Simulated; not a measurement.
Computed results, one entry a study.

```xyz
1
Lattice="0.000 1.815 1.815 1.815 0.000 1.815 1.815 1.815 0.000" Properties=species:S:1:pos:R:3 pbc="T T T" subject="Tc of Cu (Fm-3m) from its phonons" method="DFT PBE, scalar-relativistic, plane waves, PAW" program="unnamed code" settings_of_one_run="cutoff 420 eV, 24×24×24 k-mesh, Methfessel-Paxton occupations, smearing width 0.2 eV, 36×36×36 scattering mesh, 6×6×6 q-mesh" cost="4 runs, 39 min in all on 4 threads of Arm Neoverse V1, shared host (the runs of this entry)" notes="By the run’s own test λ is not converged in the fine mesh: it moves by 2 % between the two finest. The run’s transport test calls it not converged in the mesh. μ* is a typed number, phonons are harmonic, and spin fluctuations are left out; with λ this near or under μ*(1 + 0.62 λ), the formulas give Tc only to its order of magnitude, or none." meshes="q 6×6×6, k 24×24×24, scattering 36×36×36" coupling_constant_lambda="0.128" log_mean_phonon_energy_omega_log="17.9 meV"
Cu    0.000    0.000    0.000
```

[Logs are printed without paths, hosts, clocks, repeated set-up lines and the standing remarks that a program may print on its own settings, such as how far it seeks lower states.]

[Hosts, paths, dates, database ids (printed as entryN), source tags and the programs' standing remarks are cut or masked in the printed files.]
